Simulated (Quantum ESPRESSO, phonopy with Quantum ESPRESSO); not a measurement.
# Grüneisen parameters and expansion of MgI2 (P-3m1), part 2 of 3

Aim: how the vibrations of MgI2 shift with volume, and the expansion that follows.

Quantum ESPRESSO 7.5; DFT PBEsol, scalar-relativistic, plane waves, GBRV ultrasoft pseudopotentials.

So far, highest frequency (cm⁻¹): step 8 (lattice dynamics at this volume, V/V0 1) 289.

The database entry behind the starting cell has ideal inner coordinates that were not refined, so it need not match the best structure at ambient conditions.

**12. A displaced supercell**

System of this step: MgI2. The cell holds 24 atoms: 8 Mg and 16 I. Cell: a = 8.271 Å, b = 8.271 Å, c = 14.192 Å, α = 90.0°, β = 90.0°, γ = 120.0°. It derives from MgI2, repeated 2×2×2.

File disp-00001.in:

```
&CONTROL
  calculation = 'scf'
  prefix      = 'x'
  outdir      = './tmp'
  pseudo_dir  = './pseudo'
  tprnfor     = .true.
  disk_io     = 'none'
/
&SYSTEM
  ibrav       = 0
  nat         = 24
  ntyp        = 2
  ecutwfc     = 45.0
  ecutrho     = 270.0
  occupations = 'fixed'
  nbnd        = 98
/
&ELECTRONS
  conv_thr         = 1.0d-11
  mixing_beta      = 0.7
  electron_maxstep = 100
/
ATOMIC_SPECIES
 Mg     24.3050  Mg.upf
 I     126.9045  I.upf
CELL_PARAMETERS angstrom
     8.271242547    0.000000000    0.000000000
    -4.135621274    7.163106167    0.000000000
     0.000000000    0.000000000   14.192444052
ATOMIC_POSITIONS crystal
 Mg     0.001217524   0.000000000   0.001217524
 Mg     0.500000000   0.000000000   0.000000000
 Mg     0.000000000   0.500000000   0.000000000
 Mg     0.500000000   0.500000000   0.000000000
 Mg     0.000000000   0.000000000   0.500000000
 Mg     0.500000000   0.000000000   0.500000000
 Mg     0.000000000   0.500000000   0.500000000
 Mg     0.500000000   0.500000000   0.500000000
 I      0.166666667   0.333333333   0.117541960
 I      0.666666667   0.333333333   0.117541960
 I      0.166666667   0.833333333   0.117541960
 I      0.666666667   0.833333333   0.117541960
 I      0.166666667   0.333333333   0.617541960
 I      0.666666667   0.333333333   0.617541960
 I      0.166666667   0.833333333   0.617541960
 I      0.666666667   0.833333333   0.617541960
 I      0.333333333   0.166666667   0.382458040
 I      0.833333333   0.166666667   0.382458040
 I      0.333333333   0.666666667   0.382458040
 I      0.833333333   0.666666667   0.382458040
 I      0.333333333   0.166666667   0.882458040
 I      0.833333333   0.166666667   0.882458040
 I      0.333333333   0.666666667   0.882458040
 I      0.833333333   0.666666667   0.882458040
K_POINTS automatic
 3 3 1 0 0 0
```

On the command line:

```bash
> OMP_NUM_THREADS=1 mpirun -n 2 pw.x -nk 2 -in disp-00001.in > disp-00001.out
```

Run time: 9.2 min. Hardware: 2 MPI ranks of Arm Neoverse V1, shared host.

**13. Phonons, V/V0 1.015**

This step: DFT PBEsol, scalar-relativistic, plane waves, GBRV ultrasoft pseudopotentials (phonopy with Quantum ESPRESSO 4.10.0 / 7.5).

Elapsed: 9.3 min, on 8 threads.

No mode is imaginary beyond numerical noise along the path. The highest zone-centre mode (no LO–TO term) moved by -0.0 % for a volume change of +1.5 %.

The time given is that of the 3 pw.x runs on displaced cells behind this step, not all of which are shown.

**14. A cell at another volume, V/V0 0.985**

This step: DFT PBEsol, scalar-relativistic, plane waves, GBRV ultrasoft pseudopotentials (Quantum ESPRESSO 7.5).

System of this step: MgI2. Symmetry: P-3m1, No. 164, trigonal system. The conventional cell has a = 4.109 Å, b = 4.109 Å, c = 6.975 Å, α = 90.00°, β = 90.00°, γ = 120.00°. Nearest to Mg lie 6 I at 2.90 Å. Nearest to I lie 3 Mg at 2.90 Å. Farther neighbours and most contacts between anions are not listed.

File relax.in:

```
&CONTROL
  calculation   = 'vc-relax'
  prefix        = 'x'
  outdir        = './tmp'
  pseudo_dir    = './pseudo'
  tprnfor       = .true.
  tstress       = .true.
  forc_conv_thr = 2.0d-05
  etot_conv_thr = 1.0d-07
  nstep         = 40
/
&SYSTEM
  ibrav       = 0
  nat         = 3
  ntyp        = 2
  ecutwfc     = 45.0
  ecutrho     = 270.0
  occupations = 'fixed'
  nbnd        = 14
/
&ELECTRONS
  conv_thr         = 1.0d-11
  mixing_beta      = 0.7
  electron_maxstep = 100
/
&IONS
/
&CELL
  press_conv_thr = 0.1
  cell_dofree    = 'shape'
/
ATOMIC_SPECIES
 Mg     24.3050  Mg.upf
 I     126.9045  I.upf
CELL_PARAMETERS angstrom
     4.109437590    0.000000000    0.000000000
    -2.054718795    3.558877348    0.000000000
     0.000000000    0.000000000    6.974516828
ATOMIC_POSITIONS crystal
 Mg     0.000000000   0.000000000   0.000000000
 I      0.333333333   0.666666667   0.238045271
 I      0.666666667   0.333333333   0.761954729
K_POINTS automatic
 6 6 4 0 0 0
```

On the command line:

```bash
> OMP_NUM_THREADS=1 mpirun -n 8 pw.x -nk 8 -in relax.in > relax.out
```

It took 51 s on 8 MPI ranks; 6.8 min of CPU time.

Step by step:

| step | energy less that of the first step (eV) | largest force (eV/Å) | volume (Å³) |
| --- | --- | --- | --- |
| 1 | 0.0000 | 0.0770 | 102.00 |
| 2 | -0.0002 | 0.0687 | 102.00 |
| 3 | -0.0005 | 0.0564 | 102.00 |
| 4 | -0.0009 | 0.0384 | 102.00 |
| 5 | -0.0012 | 0.0121 | 102.00 |
| 6 | -0.0013 | 0.0052 | 102.00 |
| 7 | -0.0013 | 0.0088 | 102.00 |
| 8 | -0.0014 | 0.0108 | 102.00 |
| 9 | -0.0014 | 0.0113 | 102.00 |
| 10 | -0.0015 | 0.0095 | 102.00 |
| 11 | -0.0016 | 0.0036 | 102.00 |
| 12 | -0.0016 | 0.0016 | 102.00 |
| 13 | -0.0016 | 0.0000 | 102.00 |
| 14 | -0.0016 | 0.0001 | 102.00 |

| conventional cell, symmetrised | before | after | change |
| --- | --- | --- | --- |
| a (Å) | 4.109 | 4.123 | +0.3 % |
| b (Å) | 4.109 | 4.123 | +0.3 % |
| c (Å) | 6.975 | 6.929 | -0.7 % |
| volume (Å³/atom) | 34.00 | 34.00 | -0.0 % |

The atoms that moved most (Å, as changes of fractional coordinates times the final cell):

| atom | dx | dy | dz | length |
| --- | --- | --- | --- | --- |
| I3 | 0.000 | 0.000 | -0.020 | 0.020 |
| I2 | 0.000 | 0.000 | 0.020 | 0.020 |

The relaxed structure:

```xyz
3
Lattice="4.1230 0.0000 0.0000 -2.0615 3.5706 0.0000 0.0000 0.0000 6.9288" Properties=species:S:1:pos:R:3 pbc="T T T"
Mg    0.0000    0.0000    0.0000
I     0.0000    2.3804    1.6690
I     2.0615    1.1902    5.2598
```

After the last step pw.x solved the final cell once more on a basis chosen for it, which moves the energy without moving the atoms.

**15. Self-consistent run, V/V0 0.985**

File scf.in:

```
&CONTROL
  calculation = 'scf'
  prefix      = 'x'
  outdir      = './tmp'
  pseudo_dir  = './pseudo'
  tprnfor     = .true.
  tstress     = .true.
/
&SYSTEM
  ibrav       = 0
  nat         = 3
  ntyp        = 2
  ecutwfc     = 45.0
  ecutrho     = 270.0
  occupations = 'fixed'
  nbnd        = 14
/
&ELECTRONS
  conv_thr         = 1.0d-12
  mixing_beta      = 0.7
  electron_maxstep = 100
/
ATOMIC_SPECIES
 Mg     24.3050  Mg.upf
 I     126.9045  I.upf
CELL_PARAMETERS angstrom
     4.122976847    0.000000000    0.000000000
    -2.061488423    3.570602689    0.000000000
     0.000000000    0.000000000    6.928785439
ATOMIC_POSITIONS crystal
 Mg     0.000000000   0.000000000   0.000000000
 I      0.333333333   0.666666667   0.240876326
 I      0.666666667   0.333333333   0.759123674
K_POINTS automatic
 6 6 4 0 0 0
```

On the command line:

```bash
> OMP_NUM_THREADS=1 mpirun -n 8 pw.x -nk 8 -in scf.in > scf.out
```

It took 6.1 s on 8 MPI ranks; 48 s of CPU time.

The run ends at a pressure of 0.14 GPa, with forces up to 1.4e-4 eV/Å.

**16. Zone-centre response**

File ph.in:

```
phonons
&INPUTPH
  prefix = 'x'
  outdir = './tmp'
  fildyn = 'x.dyn'
  tr2_ph = 1.0d-18
  epsil  = .true.
/
0.000000000 0.000000000 0.000000000
```

scf.in is that of step 15.

On the command line:

```bash
> OMP_NUM_THREADS=1 mpirun -n 8 ph.x -nk 8 -in ph.in > ph.out
```

Elapsed: 3.7 min, on 8 MPI ranks.

The Born charges sum to zero within 0.062 e; the rest is removed before use. Acoustic frequencies in this log differ from zero by the error of the sum rule, which ph.x does not impose. This version of ph.x has a suspected fault in its gradient-corrected response, so the tensors carry some doubt.

**17. Forces on a displaced cell**

System of this step: MgI2. The cell holds 24 atoms: 8 Mg and 16 I. Cell: a = 8.246 Å, b = 8.246 Å, c = 13.858 Å, α = 90.0°, β = 90.0°, γ = 120.0°. It derives from MgI2, repeated 2×2×2.

File disp-00001.in:

```
&CONTROL
  calculation = 'scf'
  prefix      = 'x'
  outdir      = './tmp'
  pseudo_dir  = './pseudo'
  tprnfor     = .true.
  disk_io     = 'none'
/
&SYSTEM
  ibrav       = 0
  nat         = 24
  ntyp        = 2
  ecutwfc     = 45.0
  ecutrho     = 270.0
  occupations = 'fixed'
  nbnd        = 98
/
&ELECTRONS
  conv_thr         = 1.0d-11
  mixing_beta      = 0.7
  electron_maxstep = 100
/
ATOMIC_SPECIES
 Mg     24.3050  Mg.upf
 I     126.9045  I.upf
CELL_PARAMETERS angstrom
     8.245953694    0.000000000    0.000000000
    -4.122976847    7.141205378    0.000000000
     0.000000000    0.000000000   13.857570878
ATOMIC_POSITIONS crystal
 Mg     0.001240281   0.000000000   0.001240281
 Mg     0.500000000   0.000000000   0.000000000
 Mg     0.000000000   0.500000000   0.000000000
 Mg     0.500000000   0.500000000   0.000000000
 Mg     0.000000000   0.000000000   0.500000000
 Mg     0.500000000   0.000000000   0.500000000
 Mg     0.000000000   0.500000000   0.500000000
 Mg     0.500000000   0.500000000   0.500000000
 I      0.166666667   0.333333333   0.120438163
 I      0.666666667   0.333333333   0.120438163
 I      0.166666667   0.833333333   0.120438163
 I      0.666666667   0.833333333   0.120438163
 I      0.166666667   0.333333333   0.620438163
 I      0.666666667   0.333333333   0.620438163
 I      0.166666667   0.833333333   0.620438163
 I      0.666666667   0.833333333   0.620438163
 I      0.333333333   0.166666667   0.379561837
 I      0.833333333   0.166666667   0.379561837
 I      0.333333333   0.666666667   0.379561837
 I      0.833333333   0.666666667   0.379561837
 I      0.333333333   0.166666667   0.879561837
 I      0.833333333   0.166666667   0.879561837
 I      0.333333333   0.666666667   0.879561837
 I      0.833333333   0.666666667   0.879561837
K_POINTS automatic
 3 3 1 0 0 0
```

On the command line:

```bash
> OMP_NUM_THREADS=1 mpirun -n 2 pw.x -nk 2 -in disp-00001.in > disp-00001.out
```

Elapsed: 9 min, on 2 MPI ranks; 18 min of CPU time.

**18. Phonons, V/V0 0.985**

This step: DFT PBEsol, scalar-relativistic, plane waves, GBRV ultrasoft pseudopotentials (phonopy with Quantum ESPRESSO 4.10.0 / 7.5).

Run time: 9 min. Hardware: 8 threads; 54 min of CPU time.

Phonopy, LO-TO term from ph.x's tensors. Phonon branches along the path, in cm⁻¹:

| point | branch 1 | branch 2 | branch 3 | branch 4 | branch 5 | branch 6 | branch 7 | branch 8 | branch 9 |
| --- | --- | --- | --- | --- | --- | --- | --- | --- | --- |
| Γ | 0 | 0 | 0 | 65 | 65 | 106 | 179 | 248 | 267 |
| halfway | 28 | 37 | 62 | 67 | 85 | 101 | 180 | 225 | 256 |
| M | 59 | 61 | 63 | 79 | 86 | 104 | 179 | 180 | 260 |
| halfway | 51 | 69 | 72 | 78 | 86 | 100 | 180 | 193 | 246 |
| K | 47 | 74 | 74 | 85 | 85 | 95 | 180 | 219 | 219 |
| halfway | 30 | 48 | 66 | 73 | 83 | 100 | 178 | 226 | 248 |
| Γ | 0 | 0 | 0 | 65 | 65 | 106 | 179 | 248 | 267 |
| halfway | 10 | 10 | 18 | 64 | 64 | 105 | 179 | 179 | 290 |
| A | 14 | 14 | 26 | 63 | 63 | 104 | 180 | 180 | 290 |
| halfway | 32 | 40 | 61 | 66 | 88 | 100 | 180 | 224 | 247 |
| L | 57 | 57 | 66 | 79 | 87 | 104 | 179 | 180 | 256 |
| halfway | 51 | 69 | 71 | 76 | 87 | 100 | 179 | 193 | 244 |
| H | 49 | 72 | 72 | 86 | 86 | 94 | 179 | 218 | 218 |
| halfway | 34 | 50 | 63 | 71 | 87 | 100 | 179 | 228 | 237 |
| A | 14 | 14 | 26 | 63 | 63 | 104 | 180 | 180 | 290 |
| jump to L | 57 | 57 | 66 | 79 | 87 | 104 | 179 | 180 | 256 |
| halfway | 58 | 59 | 65 | 79 | 87 | 104 | 179 | 180 | 258 |
| M | 59 | 61 | 63 | 79 | 86 | 104 | 179 | 180 | 260 |
| jump to H | 49 | 72 | 72 | 86 | 86 | 94 | 179 | 218 | 218 |
| halfway | 48 | 73 | 73 | 86 | 86 | 95 | 180 | 218 | 218 |
| K | 47 | 74 | 74 | 85 | 85 | 95 | 180 | 219 | 219 |

No mode is imaginary beyond numerical noise along the path. The highest zone-centre mode (no LO–TO term) moved by +0.2 % for a volume change of -1.5 %.

The time given is that of the 3 pw.x runs on displaced cells behind this step, not all of which are shown.

**19. Relaxing at fixed volume, V/V0 1.03**

Each volume of the series is relaxed in shape and positions, since modes respond to internal strain as well.

This step: DFT PBEsol, scalar-relativistic, plane waves, GBRV ultrasoft pseudopotentials (Quantum ESPRESSO 7.5).

System of this step: MgI2. It takes space group P-3m1 (No. 164, trigonal). Conventional cell: a = 4.171 Å, b = 4.171 Å, c = 7.079 Å, α = 90.00°, β = 90.00°, γ = 120.00°. Nearest to Mg lie 6 I at 2.94 Å. I has 3 Mg at 2.94 Å nearest. Farther neighbours and most contacts between anions are not listed.

Changes to relax.in since step 14:

```diff
@@ -35,5 +35,5 @@
 CELL_PARAMETERS angstrom
-     4.109437590    0.000000000    0.000000000
-    -2.054718795    3.558877348    0.000000000
-     0.000000000    0.000000000    6.974516828
+     4.171088334    0.000000000    0.000000000
+    -2.085544167    3.612268458    0.000000000
+     0.000000000    0.000000000    7.079150161
 ATOMIC_POSITIONS crystal
```

On the command line:

```bash
> OMP_NUM_THREADS=1 mpirun -n 8 pw.x -nk 8 -in relax.in > relax.out
```

It took 62 s on 8 MPI ranks.

Step by step:

| step | energy less that of the first step (eV) | largest force (eV/Å) | volume (Å³) |
| --- | --- | --- | --- |
| 1 | 0.0000 | 0.1431 | 106.66 |
| 2 | -0.0008 | 0.1294 | 106.66 |
| 3 | -0.0016 | 0.1145 | 106.66 |
| 4 | -0.0026 | 0.0923 | 106.66 |
| 5 | -0.0038 | 0.0594 | 106.66 |
| 6 | -0.0048 | 0.0104 | 106.66 |
| 7 | -0.0051 | 0.0135 | 106.66 |
| 8 | -0.0052 | 0.0223 | 106.66 |
| 9 | -0.0054 | 0.0261 | 106.66 |
| 10 | -0.0057 | 0.0271 | 106.66 |
| 11 | -0.0061 | 0.0239 | 106.66 |
| 12 | -0.0064 | 0.0131 | 106.66 |
| 13 | -0.0064 | 0.0041 | 106.66 |
| 14 | -0.0065 | 0.0016 | 106.66 |
| 15 | -0.0065 | 0.0000 | 106.66 |
| 16 | -0.0065 | 0.0008 | 106.66 |

| conventional cell, symmetrised | before | after | change |
| --- | --- | --- | --- |
| a (Å) | 4.171 | 4.140 | -0.8 % |
| b (Å) | 4.171 | 4.140 | -0.8 % |
| c (Å) | 7.079 | 7.187 | +1.5 % |
| volume (Å³/atom) | 35.55 | 35.55 | +0.0 % |

The atoms that moved most (Å, as changes of fractional coordinates times the final cell):

| atom | dx | dy | dz | length |
| --- | --- | --- | --- | --- |
| I3 | 0.000 | 0.000 | 0.043 | 0.043 |
| I2 | 0.000 | 0.000 | -0.043 | 0.043 |

The relaxed structure:

```
Mg I
1.0
     4.13963    0.00000    0.00000
    -2.06981    3.58502    0.00000
     0.00000    0.00000    7.18716
Mg I
1 2
Direct
  0.00000 0.00000 0.00000
  0.33333 0.66667 0.23206
  0.66667 0.33333 0.76794
```

After the last step pw.x solved the final cell once more on a basis chosen for it, which moves the energy without moving the atoms.

**20. Ground state at this cell, V/V0 1.03**

Changes to scf.in since step 16:

```diff
@@ -26,9 +26,9 @@
 CELL_PARAMETERS angstrom
-     4.122976847    0.000000000    0.000000000
-    -2.061488423    3.570602689    0.000000000
-     0.000000000    0.000000000    6.928785439
+     4.139626553    0.000000000    0.000000000
+    -2.069813277    3.585021757    0.000000000
+     0.000000000    0.000000000    7.187164266
 ATOMIC_POSITIONS crystal
  Mg     0.000000000   0.000000000   0.000000000
- I      0.333333333   0.666666667   0.240876326
- I      0.666666667   0.333333333   0.759123674
+ I      0.333333333   0.666666667   0.232062047
+ I      0.666666667   0.333333333   0.767937953
 K_POINTS automatic
```

On the command line:

```bash
> OMP_NUM_THREADS=1 mpirun -n 8 pw.x -nk 8 -in scf.in > scf.out
```

It took 6.4 s on 8 MPI ranks.

The run ends at a pressure of -0.17 GPa, with forces up to 7.8e-4 eV/Å.

**21. Born charges and dielectric tensor**

ph.in is that of step 16.

scf.in is that of step 20.

On the command line:

```bash
> OMP_NUM_THREADS=1 mpirun -n 8 ph.x -nk 8 -in ph.in > ph.out
```

It took 3.6 min on 8 MPI ranks; 29 min of CPU time.

The Born charges sum to zero within 0.059 e; the rest is removed before use. Acoustic frequencies in this log differ from zero by the error of the sum rule, which ph.x does not impose. This version of ph.x has a suspected fault in its gradient-corrected response, so the tensors carry some doubt.

**22. A displaced supercell**

System of this step: MgI2. The cell holds 24 atoms: 8 Mg and 16 I. Its edges and angles: a = 8.279 Å, b = 8.279 Å, c = 14.374 Å, α = 90.0°, β = 90.0°, γ = 120.0°. It derives from MgI2, repeated 2×2×2.

File disp-00001.in:

```
&CONTROL
  calculation = 'scf'
  prefix      = 'x'
  outdir      = './tmp'
  pseudo_dir  = './pseudo'
  tprnfor     = .true.
  disk_io     = 'none'
/
&SYSTEM
  ibrav       = 0
  nat         = 24
  ntyp        = 2
  ecutwfc     = 45.0
  ecutrho     = 270.0
  occupations = 'fixed'
  nbnd        = 98
/
&ELECTRONS
  conv_thr         = 1.0d-11
  mixing_beta      = 0.7
  electron_maxstep = 100
/
ATOMIC_SPECIES
 Mg     24.3050  Mg.upf
 I     126.9045  I.upf
CELL_PARAMETERS angstrom
     8.279253107    0.000000000    0.000000000
    -4.139626553    7.170043515    0.000000000
     0.000000000    0.000000000   14.374328532
ATOMIC_POSITIONS crystal
 Mg     0.001205679   0.000000000   0.001205679
 Mg     0.500000000   0.000000000   0.000000000
 Mg     0.000000000   0.500000000   0.000000000
 Mg     0.500000000   0.500000000   0.000000000
 Mg     0.000000000   0.000000000   0.500000000
 Mg     0.500000000   0.000000000   0.500000000
 Mg     0.000000000   0.500000000   0.500000000
 Mg     0.500000000   0.500000000   0.500000000
 I      0.166666667   0.333333333   0.116031024
 I      0.666666667   0.333333333   0.116031024
 I      0.166666667   0.833333333   0.116031024
 I      0.666666667   0.833333333   0.116031024
 I      0.166666667   0.333333333   0.616031024
 I      0.666666667   0.333333333   0.616031024
 I      0.166666667   0.833333333   0.616031024
 I      0.666666667   0.833333333   0.616031024
 I      0.333333333   0.166666667   0.383968976
 I      0.833333333   0.166666667   0.383968976
 I      0.333333333   0.666666667   0.383968976
 I      0.833333333   0.666666667   0.383968976
 I      0.333333333   0.166666667   0.883968976
 I      0.833333333   0.166666667   0.883968976
 I      0.333333333   0.666666667   0.883968976
 I      0.833333333   0.666666667   0.883968976
K_POINTS automatic
 3 3 1 0 0 0
```

On the command line:

```bash
> OMP_NUM_THREADS=1 mpirun -n 2 pw.x -nk 2 -in disp-00001.in > disp-00001.out
```

It took 9.3 min on 2 MPI ranks; 19 min of CPU time.

**23. Lattice dynamics at this volume, V/V0 1.03**

This step: DFT PBEsol, scalar-relativistic, plane waves, GBRV ultrasoft pseudopotentials (phonopy with Quantum ESPRESSO 4.10.0 / 7.5).

It took 9.8 min on 8 threads.

No mode is imaginary beyond numerical noise along the path. The highest zone-centre mode (no LO–TO term) moved by +0.1 % for a volume change of +3.0 %.

The time given is that of the 3 pw.x runs on displaced cells behind this step, not all of which are shown.

**24. Relaxing at fixed volume, V/V0 0.97**

This step: DFT PBEsol, scalar-relativistic, plane waves, GBRV ultrasoft pseudopotentials (Quantum ESPRESSO 7.5).

System of this step: MgI2. Symmetry: P-3m1, No. 164, trigonal system. The conventional cell has a = 4.088 Å, b = 4.088 Å, c = 6.939 Å, α = 90.00°, β = 90.00°, γ = 120.00°. Nearest to Mg lie 6 I at 2.88 Å. Nearest to I lie 3 Mg at 2.88 Å. Farther neighbours and most contacts between anions are not listed.

Changes to relax.in since step 19:

```diff
@@ -35,5 +35,5 @@
 CELL_PARAMETERS angstrom
-     4.171088334    0.000000000    0.000000000
-    -2.085544167    3.612268458    0.000000000
-     0.000000000    0.000000000    7.079150161
+     4.088470707    0.000000000    0.000000000
+    -2.044235353    3.540719495    0.000000000
+     0.000000000    0.000000000    6.938931939
 ATOMIC_POSITIONS crystal
```

On the command line:

```bash
> OMP_NUM_THREADS=1 mpirun -n 8 pw.x -nk 8 -in relax.in > relax.out
```

Run time: 57 s. Hardware: 8 MPI ranks; 7.5 min of CPU time.

The steps of the relaxation:

| step | energy less that of the first step (eV) | largest force (eV/Å) | volume (Å³) |
| --- | --- | --- | --- |
| 1 | 0.0000 | 0.1597 | 100.45 |
| 2 | -0.0010 | 0.1418 | 100.45 |
| 3 | -0.0023 | 0.1153 | 100.45 |
| 4 | -0.0038 | 0.0766 | 100.45 |
| 5 | -0.0050 | 0.0205 | 100.45 |
| 6 | -0.0053 | 0.0105 | 100.45 |
| 7 | -0.0055 | 0.0186 | 100.45 |
| 8 | -0.0057 | 0.0231 | 100.45 |
| 9 | -0.0060 | 0.0238 | 100.45 |
| 10 | -0.0063 | 0.0184 | 100.45 |
| 11 | -0.0064 | 0.0069 | 100.45 |
| 12 | -0.0064 | 0.0027 | 100.45 |
| 13 | -0.0064 | 0.0000 | 100.45 |
| 14 | -0.0064 | 0.0000 | 100.45 |
| 15 | -0.0064 | 0.0001 | 100.45 |

| conventional cell, symmetrised | before | after | change |
| --- | --- | --- | --- |
| a (Å) | 4.088 | 4.114 | +0.6 % |
| b (Å) | 4.088 | 4.114 | +0.6 % |
| c (Å) | 6.939 | 6.853 | -1.2 % |
| volume (Å³/atom) | 33.48 | 33.48 | +0.0 % |

The atoms that moved most (Å, as changes of fractional coordinates times the final cell):

| atom | dx | dy | dz | length |
| --- | --- | --- | --- | --- |
| I2 | 0.000 | 0.000 | 0.038 | 0.038 |
| I3 | 0.000 | 0.000 | -0.038 | 0.038 |

Final coordinates:

```cif
data_structure
_symmetry_space_group_name_H-M 'P 1'
_symmetry_Int_Tables_number 1
_cell_length_a 4.1142
_cell_length_b 4.1142
_cell_length_c 6.8525
_cell_angle_alpha 90.000
_cell_angle_beta 90.000
_cell_angle_gamma 120.000
_cell_volume 100.45
loop_
_atom_site_label
_atom_site_type_symbol
_atom_site_fract_x
_atom_site_fract_y
_atom_site_fract_z
_atom_site_occupancy
Mg1 Mg 0.00000 0.00000 0.00000 1
I2 I 0.33333 0.66667 0.24362 1
I3 I 0.66667 0.33333 0.75638 1
```

After the last step pw.x solved the final cell once more on a basis chosen for it, which moves the energy without moving the atoms.

[end of part 2 of 3]

[Logs are printed without paths, hosts, clocks, repeated set-up lines and the standing remarks that a program may print on its own settings, such as how far it seeks lower states.]

[Hosts, paths, dates, database ids (printed as entryN), source tags and the programs' standing remarks are cut or masked in the printed files.]

[A step with changed settings may run another functional than the one named; its input shows which.]

[Pressures of single members of a volume series are the stress at the run's cutoff; with an incomplete basis they can lie off −dE/dV of the same runs, and they are not shown converged.]
